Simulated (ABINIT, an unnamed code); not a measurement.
Planning a run of ABINIT 10.8.3 on AlOCl (Pmmn). The input:

```
acell 3*1.0 Angstrom
rprim 
  3.141440150000 0.000000000000 0.000000000000
  0.000000000000 3.619023340000 0.000000000000
  0.000000000000 0.000000000000 7.925986600000
ntypat 3
znucl 13 17 8
natom 6
typat 1 1 2 2 3 3
xred 
  0.500000000000 0.000000000000 0.896373420000
  0.000000000000 0.500000000000 0.103626580000
  0.000000000000 0.000000000000 0.685550880000
  0.500000000000 0.500000000000 0.314449120000
  0.500000000000 0.500000000000 0.951388750000
  0.000000000000 0.000000000000 0.048611250000
pp_dirpath "pseudos"
pseudos "Al.upf, Cl.upf, O.upf"
ecut 36
iscf -2
irdden 1
kptopt 0
nkpt 100
kpt 
  0.00000000 0.00000000 0.00000000
  0.06250000 0.00000000 0.00000000
  0.12500000 0.00000000 0.00000000
  0.18750000 0.00000000 0.00000000
  0.25000000 0.00000000 0.00000000
  0.31250000 0.00000000 0.00000000
  0.37500000 0.00000000 0.00000000
  0.43750000 0.00000000 0.00000000
  0.50000000 0.00000000 0.00000000
  0.50000000 0.06250000 0.00000000
  0.50000000 0.12500000 0.00000000
  0.50000000 0.18750000 0.00000000
  0.50000000 0.25000000 0.00000000
  0.50000000 0.31250000 0.00000000
  0.50000000 0.37500000 0.00000000
  0.50000000 0.43750000 0.00000000
  0.50000000 0.50000000 0.00000000
  0.43750000 0.50000000 0.00000000
  0.37500000 0.50000000 0.00000000
  0.31250000 0.50000000 0.00000000
  0.25000000 0.50000000 0.00000000
  0.18750000 0.50000000 0.00000000
  0.12500000 0.50000000 0.00000000
  0.06250000 0.50000000 0.00000000
  0.00000000 0.50000000 0.00000000
  0.00000000 0.43750000 0.00000000
  0.00000000 0.37500000 0.00000000
  0.00000000 0.31250000 0.00000000
  0.00000000 0.25000000 0.00000000
  0.00000000 0.18750000 0.00000000
  0.00000000 0.12500000 0.00000000
  0.00000000 0.06250000 0.00000000
  0.00000000 0.00000000 0.00000000
  0.00000000 0.00000000 0.06250000
  0.00000000 0.00000000 0.12500000
  0.00000000 0.00000000 0.18750000
  0.00000000 0.00000000 0.25000000
  0.00000000 0.00000000 0.31250000
  0.00000000 0.00000000 0.37500000
  0.00000000 0.00000000 0.43750000
  0.00000000 0.00000000 0.50000000
  0.06250000 0.00000000 0.50000000
  0.12500000 0.00000000 0.50000000
  0.18750000 0.00000000 0.50000000
  0.25000000 0.00000000 0.50000000
  0.31250000 0.00000000 0.50000000
  0.37500000 0.00000000 0.50000000
  0.43750000 0.00000000 0.50000000
  0.50000000 0.00000000 0.50000000
  0.50000000 0.06250000 0.50000000
  0.50000000 0.12500000 0.50000000
  0.50000000 0.18750000 0.50000000
  0.50000000 0.25000000 0.50000000
  0.50000000 0.31250000 0.50000000
  0.50000000 0.37500000 0.50000000
  0.50000000 0.43750000 0.50000000
  0.50000000 0.50000000 0.50000000
  0.43750000 0.50000000 0.50000000
  0.37500000 0.50000000 0.50000000
  0.31250000 0.50000000 0.50000000
  0.25000000 0.50000000 0.50000000
  0.18750000 0.50000000 0.50000000
  0.12500000 0.50000000 0.50000000
  0.06250000 0.50000000 0.50000000
  0.00000000 0.50000000 0.50000000
  0.00000000 0.43750000 0.50000000
  0.00000000 0.37500000 0.50000000
  0.00000000 0.31250000 0.50000000
  0.00000000 0.25000000 0.50000000
  0.00000000 0.18750000 0.50000000
  0.00000000 0.12500000 0.50000000
  0.00000000 0.06250000 0.50000000
  0.00000000 0.00000000 0.50000000
  0.50000000 0.00000000 0.00000000
  0.50000000 0.00000000 0.06250000
  0.50000000 0.00000000 0.12500000
  0.50000000 0.00000000 0.18750000
  0.50000000 0.00000000 0.25000000
  0.50000000 0.00000000 0.31250000
  0.50000000 0.00000000 0.37500000
  0.50000000 0.00000000 0.43750000
  0.50000000 0.00000000 0.50000000
  0.00000000 0.50000000 0.00000000
  0.00000000 0.50000000 0.06250000
  0.00000000 0.50000000 0.12500000
  0.00000000 0.50000000 0.18750000
  0.00000000 0.50000000 0.25000000
  0.00000000 0.50000000 0.31250000
  0.00000000 0.50000000 0.37500000
  0.00000000 0.50000000 0.43750000
  0.00000000 0.50000000 0.50000000
  0.50000000 0.50000000 0.00000000
  0.50000000 0.50000000 0.06250000
  0.50000000 0.50000000 0.12500000
  0.50000000 0.50000000 0.18750000
  0.50000000 0.50000000 0.25000000
  0.50000000 0.50000000 0.31250000
  0.50000000 0.50000000 0.37500000
  0.50000000 0.50000000 0.43750000
  0.50000000 0.50000000 0.50000000
istwfk *1
nband 23
nbdbuf 2
tolwfr 1e-08
nstep 40
prtwf 0
prtvol 0
indata_prefix "in"
outdata_prefix "out"
tmpdata_prefix "tmp"
```

```sh
OMP_NUM_THREADS=1 mpirun -n 4 abinit run.abi > log
```

**Question.** Estimate wall time and host memory on 4 MPI ranks of Arm Neoverse V1, shared host.

It took 92 s; on shared hardware allow 46 s to 3.1 min. Peak host memory was 0.5 GiB.

[Paths, hosts, dates, memory and timing lines, banners, echoed tables and standing remarks are left out of the program output.]

[Logs are printed without paths, hosts, clocks, repeated set-up lines and the standing remarks that a program may print on its own settings, such as how far it seeks lower states.]

[Runs of the session that timed out or met a known fault of the program may be left out.]

[Hosts, paths, dates, database ids (printed as entryN), source tags and the programs' standing remarks are cut or masked in the printed files.]

[G0W0 gaps are taken among the corrected bands and points alone; a level outside them can change the order at an edge.]

[Where the unnamed code stands beside ABINIT at settings called matched, ABINIT's density can come from a denser mesh and the files from another edition; pairs whose starting gaps differed by over 0.03 eV were left out, so agreement reads better than it is.]
